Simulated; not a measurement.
## Li2Se (Fm-3m): the host for defect calculations

Aim: the runs on the perfect crystal Li2Se (Fm-3m) that a defect calculation needs first.

Main program and level: unnamed code; plane-wave PAW DFT, PBE; relaxation of the defect-free supercell from random displacements, a test of the host's stability.

### 1. Set-up

It takes space group Fm-3m (No. 225, cubic). Conventional cell: a = 6.006 Å, b = 6.006 Å, c = 6.006 Å, α = 90.00°, β = 90.00°, γ = 90.00°. Nearest to Li lie 4 Se at 2.60 Å. Nearest to Se lie 8 Li at 2.60 Å. Farther neighbours and most contacts between anions are not listed.

### 2. Defect free supercell relaxed from displaced atoms

The input displaces the atoms at random before the relaxation, so that it can leave a symmetric saddle if there is one.

The input, pristine.rattled/input.yaml:

```yaml
crystal:
  lattice:
    - [0.0, 6.0061213819, 6.0061213819]
    - [6.0061213819, 0.0, 6.0061213819]
    - [6.0061213819, 6.0061213819, 0.0]
  atoms:
    - { symbol: Li, position: [0.375, 0.375, 0.375] }
    - { symbol: Li, position: [0.125, 0.125, 0.125] }
    - { symbol: Se, position: [0.0, 0.0, 0.0] }
    - { symbol: Li, position: [0.375, 0.375, 0.875] }
    - { symbol: Li, position: [0.125, 0.125, 0.625] }
    - { symbol: Se, position: [0.0, 0.0, 0.5] }
    - { symbol: Li, position: [0.375, 0.875, 0.375] }
    - { symbol: Li, position: [0.125, 0.625, 0.125] }
    - { symbol: Se, position: [0.0, 0.5, 0.0] }
    - { symbol: Li, position: [0.375, 0.875, 0.875] }
    - { symbol: Li, position: [0.125, 0.625, 0.625] }
    - { symbol: Se, position: [0.0, 0.5, 0.5] }
    - { symbol: Li, position: [0.875, 0.375, 0.375] }
    - { symbol: Li, position: [0.625, 0.125, 0.125] }
    - { symbol: Se, position: [0.5, 0.0, 0.0] }
    - { symbol: Li, position: [0.875, 0.375, 0.875] }
    - { symbol: Li, position: [0.625, 0.125, 0.625] }
    - { symbol: Se, position: [0.5, 0.0, 0.5] }
    - { symbol: Li, position: [0.875, 0.875, 0.375] }
    - { symbol: Li, position: [0.625, 0.625, 0.125] }
    - { symbol: Se, position: [0.5, 0.5, 0.0] }
    - { symbol: Li, position: [0.875, 0.875, 0.875] }
    - { symbol: Li, position: [0.625, 0.625, 0.625] }
    - { symbol: Se, position: [0.5, 0.5, 0.5] }
basis:
  ecutwfc: 420
  xc_grid: 2
hamiltonian:
  xc: pbe
kpoints:
  mp_grid: { grid: [1, 1, 1] }
scf:
  occupations: { method: fermi_dirac, width: 0.01 }
  max_iter: 100
  lower_state_search: "off"
output:
  forces: true
relax:
  f_tol: 0.015
  max_steps: 120
  random_displacement: { amplitude: 0.06, seed: 75 }
checkpoint:
  write: "../pristine.rattled.run"
  compress: false
  write_wavefunctions: false
  write_every: 100000
```

Launch:

```bash
$ dft run input.yaml --threads 8 --pin off --max-ram 15073MiB --backend cpu --events-out ev --progress --plain --runs-dir out
```

Numbers of over 12 decimals in the logs are rounded to 6 here.

What it wrote:

```text
[... repeated set-up lines and file paths are left out, and long positions are rounded to six places ...]
Engine: dft, x86_64-unknown-linux-gnu
Pseudopotentials: kind: paw
Pseudopotential: Li, paw, valence charge 3, recommended cutoff 420 eV (normal), Li.paw
Pseudopotential: Se, paw, valence charge 16, recommended cutoff 420 eV (normal), Se.paw
Functional definition: PBE
  parameter kappa = 0.804
  parameter beta = 0.066725
  exchange = pbe_x(kappa = kappa, mu = beta*pi^2/3)
  correlation = pbe_c(beta = beta)
Crystal: 24 atoms, lattice volume = 433.324 Å³
Basis set: ecut = 420 eV, 8393 PW (Γ), exchange–correlation on 120×120×120 points (8 copies of the dense FFT grid, shifted against one another)
Bands: 112, of which v1, the nominal top of the filled ones, is band 88 counted from 1 (87 counted from 0)
Symmetry: 1 space group operations
k-points: 1
Non-local potential: Li, projectors of the file, l = 0: 3, l = 1: 2, l = 2: 1
Non-local potential: Se, projectors of the file, l = 0: 2, l = 1: 2, l = 2: 3, l = 3: 1
PAW form: soft (Blöchl's): semilocal exchange-correlation on the pseudo side does not see the compensation charge
PAW one-centre angular grid: Li, 110 points (default); XC on 64 Gauss nodes
PAW one-centre angular grid: Se, 590 points (default); XC on 64 Gauss nodes
Initial density: superposition of atomic densities (neutral atoms: chi_scale 0, normalization atom), corrected by the library's trained network
Initial wavefunctions: pseudopotential atomic-orbital guess
Functional: x = pbe(κ = 0.804, μ = 0.219515), c = pbe(β = 0.066725)
SCF iter   1: F=—  HF=-47053.057147 eV  |F-HF|=—  |Δ(HF+E_count)|=         —  Δρ=7.39e-3  dr2=4.95e-1  ethr=1.77e-3  ⟨swp⟩=8.0  Hψ=452  notcnv=0  defer=2
preconditioner: auto → Resta (q_TF=auto, 2.348 Å⁻¹)  ε∞=3.4  [insulator: Δε(μ)=2.912 eV  Ē_g=9.220 eV  σ=0.010 eV  W_gap=1.00  n_scr=112 (ndim 8)  ℏωp=14.3 eV  f_vac=0.048  D(μ)=0.00/eV (n_scr^D=0)  ε∞_Penn≈3.4]
SCF iter   2: F=—  HF=-47052.934821 eV  |F-HF|=—  |Δ(HF+E_count)|=   1.22e-1  Δρ=3.16e-3  dr2=9.54e-2  ethr=2.81e-4  ⟨swp⟩=2.0  Hψ=153  notcnv=0  defer=20
SCF iter   3: F=—  HF=-47052.922033 eV  |F-HF|=—  |Δ(HF+E_count)|=   1.28e-2  Δρ=1.13e-3  dr2=1.05e-2  ethr=5.42e-5  ⟨swp⟩=2.0  Hψ=157  notcnv=0  defer=20
SCF iter   4: F=—  HF=-47052.924193 eV  |F-HF|=—  |Δ(HF+E_count)|=   2.16e-3  Δρ=5.85e-4  dr2=1.62e-3  ethr=5.95e-6  ⟨swp⟩=2.0  Hψ=184  notcnv=0  defer=20
SCF iter   5: F=—  HF=-47052.927023 eV  |F-HF|=—  |Δ(HF+E_count)|=   2.83e-3  Δρ=1.04e-4  dr2=7.63e-5  ethr=9.21e-7  ⟨swp⟩=2.0  Hψ=128  notcnv=0  defer=20
SCF iter   6: F=—  HF=-47052.927216 eV  |F-HF|=—  |Δ(HF+E_count)|=   1.93e-4  Δρ=4.19e-5  dr2=1.20e-5  ethr=4.34e-8  ⟨swp⟩=2.0  Hψ=184  notcnv=0  defer=20
SCF iter   7: F=-47052.927233 eV  HF=-47052.927231 eV  |F-HF|=1.55e-6  |Δ(HF+E_count)|=   1.47e-5  Δρ=1.69e-5  dr2=1.21e-6  ethr=3.20e-9  ⟨swp⟩=4.0  Hψ=379  notcnv=0
SCF 1 converged in 7 iterations: F = -47052.927233 eV  dr2 = 1.21e-6
  greatest PAW one-centre occupation: 1.000 electrons in one spin orbital (limit 2), on the Se atom at site 2 (counted from 0), in its partial waves of l = 2
relax step   1: F+E_penalty+E_count = -47052.92723273 eV  Δ(F+E_penalty+E_count) = +0.000e0 eV  max|allowed force component| = 1.965e-1 eV/Å  Δτ_max = 0.0000 Å  (7 SCF iters, dr2 threshold 5.63e-6 eV, accepted)
[... the SCF cycles and remarks between the steps are left out from here to the last step ...]
relax step   2: F+E_penalty+E_count = -47052.99282558 eV  Δ(F+E_penalty+E_count) = -6.559e-2 eV  max|allowed force component| = 1.358e-1 eV/Å  Δτ_max = 0.1142 Å  (6 SCF iters, dr2 threshold 2.41e-6 eV, accepted)
relax step   3: F+E_penalty+E_count = -47053.03092683 eV  Δ(F+E_penalty+E_count) = -3.810e-2 eV  max|allowed force component| = 5.227e-3 eV/Å  Δτ_max = 0.0562 Å  (6 SCF iters, dr2 threshold 1.15e-6 eV, accepted)
iter 1 solved again at ethr=9.15e-11 eV; its pass at ethr=3.10e-3 eV (dr2=1.61e-7 eV) is discarded
SCF iter   1: F=—  HF=-47053.030930 eV  |F-HF|=—  |Δ(HF+E_count)|=         —  Δρ=5.71e-6  dr2=1.61e-7  ethr=9.15e-11  ⟨swp⟩=1.0  Hψ=282  notcnv=0  defer=20
SCF iter   2: F=-47053.030927 eV  HF=-47053.030927 eV  |F-HF|=1.04e-7  |Δ(HF+E_count)|=   2.95e-6  Δρ=3.21e-6  dr2=5.26e-8  ethr=5.68e-11  ⟨swp⟩=2.0  Hψ=384  notcnv=0
SCF 4 converged in 2 iterations: F = -47053.030927 eV  dr2 = 5.26e-8
relax step   4: F+E_penalty+E_count = -47053.03092690 eV  Δ(F+E_penalty+E_count) = -7.336e-8 eV  max|allowed force component| = 5.225e-3 eV/Å  Δτ_max = 0.0000 Å  (2 SCF iters, accepted)
SCF converged after 2 iterations
Free energy (F): -47053.030927 eV
Harris-Foulkes:  -47053.030927 eV  (|F-HF|=1.04e-7)
Internal energy: -47053.030927 eV  (E = F + TS)
E sigma→0 (E₀):  -47053.030927 eV
Fermi energy:    5.069507 eV
--- Per-component energies (eV) ---
  E_band       = -4668.045041
  E_kinetic    = 1330.970147
  E_local      = -24220.366604  (includes V_loc(G=0)·N_el)
  E_nonlocal   = -5306.706076
  E_hartree    = 11499.419408
  E_xc         = -1022.083094
  E_vxc        = -1028.780386  (∫ρ·V_xc dr)
  E_paw        = -15622.134010  (= ΣΔE_a)
  E_vpaw       = 1558.009547  (= ΣTr[D̂ρ^β])
  E_aug_tail   = -0.003489  (compensation charges beyond the density's cutoff)
  E_ewald      = -13712.127210
  E_smearing   = -0.000000  (= −TS)
  E_closure    = -0.000000  (closes the sum)
  Σ components = -47053.030927   (vs F -47053.030927, Δ=0.00e0)
--- Forces (eV/Å), atoms counted from 1 ---
  atom   1  Li    -0.00087114     0.00028880    -0.00001667
  atom   2  Li    -0.00086730     0.00066771    -0.00283025
  atom   3  Se    -0.00122831    -0.00221696     0.00289539
  atom   4  Li     0.00026172     0.00261950     0.00300751
  atom   5  Li     0.00347432     0.00302548     0.00142577
  atom   6  Se     0.00172265     0.00270453    -0.00043073
  atom   7  Li    -0.00139030    -0.00084045    -0.00156196
  atom   8  Li    -0.00066285    -0.00065803     0.00061774
  atom   9  Se    -0.00088952    -0.00069094     0.00042482
  atom  10  Li     0.00051744    -0.00226615    -0.00132574
  atom  11  Li    -0.00087761    -0.00337386     0.00033980
  atom  12  Se     0.00297879    -0.00151383     0.00433644
  atom  13  Li    -0.00080691    -0.00011563    -0.00132655
  atom  14  Li    -0.00128745    -0.00090444     0.00018856
  atom  15  Se    -0.00150680    -0.00064308    -0.00388204
  atom  16  Li    -0.00351163     0.00073224    -0.00411105
  atom  17  Li    -0.00234968    -0.00015552    -0.00148813
  atom  18  Se    -0.00274974    -0.00011274    -0.00087810
  atom  19  Li     0.00244488     0.00096420     0.00522568
  atom  20  Li     0.00341015     0.00106165     0.00142804
  atom  21  Se     0.00133540    -0.00027381     0.00287621
  atom  22  Li     0.00134739    -0.00255177     0.00196845
  atom  23  Li     0.00017461     0.00058624    -0.00238816
  atom  24  Se     0.00134263     0.00367166    -0.00448734
  max |Σ_I F_I| component: 1.07e-5 eV/Å
--- Relaxed structure (4 steps of the walk, 4 accepted, 0 SCFs on fresh bases) ---
  F+E_penalty+E_count = -47053.03092690 eV   max|allowed force component| = 5.225e-3 eV/Å
  atoms:
    - { symbol: Li, position: [0.374967, 0.375465, 0.375521] }
    - { symbol: Li, position: [0.125210, 0.125417, 0.125362] }
    - { symbol: Se, position: [0.000146, -8.99209340391751e-5, 0.000959] }
    - { symbol: Li, position: [0.375005, 0.375590, 0.875137] }
    - { symbol: Li, position: [0.124937, 0.124948, 0.625569] }
    - { symbol: Se, position: [0.000117, 0.000319, 0.500220] }
    - { symbol: Li, position: [0.375235, 0.875833, 0.375159] }
    - { symbol: Li, position: [0.125181, 0.625220, 0.125621] }
    - { symbol: Se, position: [0.000200, 0.500384, 0.000271] }
    - { symbol: Li, position: [0.375272, 0.875477, 0.875529] }
    - { symbol: Li, position: [0.125248, 0.625398, 0.625364] }
    - { symbol: Se, position: [1.6133220998998388e-5, 0.499732, 0.500832] }
    - { symbol: Li, position: [0.875145, 0.375479, 0.375280] }
    - { symbol: Li, position: [0.625213, 0.125518, 0.125554] }
    - { symbol: Se, position: [0.500386, 0.000929, 6.392848603270496e-5] }
    - { symbol: Li, position: [0.875174, 0.375429, 0.875486] }
    - { symbol: Li, position: [0.625224, 0.125860, 0.625222] }
    - { symbol: Se, position: [0.499958, 0.000582, 0.500728] }
    - { symbol: Li, position: [0.874912, 0.874861, 0.375730] }
    - { symbol: Li, position: [0.625103, 0.625503, 0.125049] }
    - { symbol: Se, position: [0.500055, 0.500368, 0.000435] }
    - { symbol: Li, position: [0.875250, 0.875179, 0.875549] }
    - { symbol: Li, position: [0.625030, 0.625530, 0.625388] }
    - { symbol: Se, position: [0.500147, 0.501093, 0.499706] }
```

It took 3.1 s on 8 threads of Intel Xeon Platinum 8488C (Sapphire Rapids), shared host; peak memory 0.59 GiB; 16 s of CPU time.

Step by step:

```csv
step,energy less that of the first step (eV),largest force component (eV/Å)
1,0.0000,0.1965
2,-0.0656,0.1358
3,-0.1037,0.0052
4,-0.1037,0.0052
```

The relaxed structure:

```xyz
24
Lattice="0.0000 6.0061 6.0061 6.0061 0.0000 6.0061 6.0061 6.0061 0.0000" Properties=species:S:1:pos:R:3 pbc="T T T"
Li    4.5105    4.5075    4.5072
Li    1.5062    1.5050    1.5053
Se    0.0052    0.0066    0.0003
Li    7.5120    7.5085    4.5082
Li    4.5077    4.5076    1.5008
Se    3.0063    3.0051    0.0026
Li    7.5136    4.5070    7.5141
Li    4.5096    1.5063    4.5070
Se    3.0070    0.0028    3.0066
Li   10.5168    7.5125    7.5121
Li    7.5122    4.5083    4.5085
Se    6.0095    3.0082    3.0015
Li    4.5091    7.5102    7.5114
Li    1.5080    4.5092    4.5090
Se    0.0060    3.0058    3.0110
Li    7.5131   10.5147    7.5113
Li    4.5111    7.5103    4.5111
Se    3.0109    6.0102    3.0063
Li    7.5112    7.5115   10.5094
Li    4.5079    4.5055    7.5113
Se    3.0079    3.0060    6.0087
Li   10.5151   10.5155   10.5133
Li    7.5132    7.5102    7.5110
Se    6.0109    6.0052    6.0136
```

The relaxation ends 4.3 meV an atom lower than the displaced start, with a largest force component of 0.0052 eV/Å.

### 3. What came out

- symmetric supercell less the displaced and relaxed one: 0.000 eV

In words: The energy fell by 0.104 eV from the randomly displaced start; against the sites as typed, Se24 ends farthest off, by 0.01 Å, once the mean shift is taken out. The displaced cell ends within 0.01 eV of the symmetric one, so no lower structure shows in this supercell. All at zero temperature.

[Logs are printed without paths, hosts, clocks, repeated set-up lines and the standing remarks that a program may print on its own settings, such as how far it seeks lower states.]

[Hosts, paths, dates, database ids (printed as entryN), source tags and the programs' standing remarks are cut or masked in the printed files.]

[Runs of the host that timed out are not shown.]

[For some hosts the program warned that the k-mesh of the response run may be too coarse for force constants and the static dielectric constant; such warnings are not always shown.]
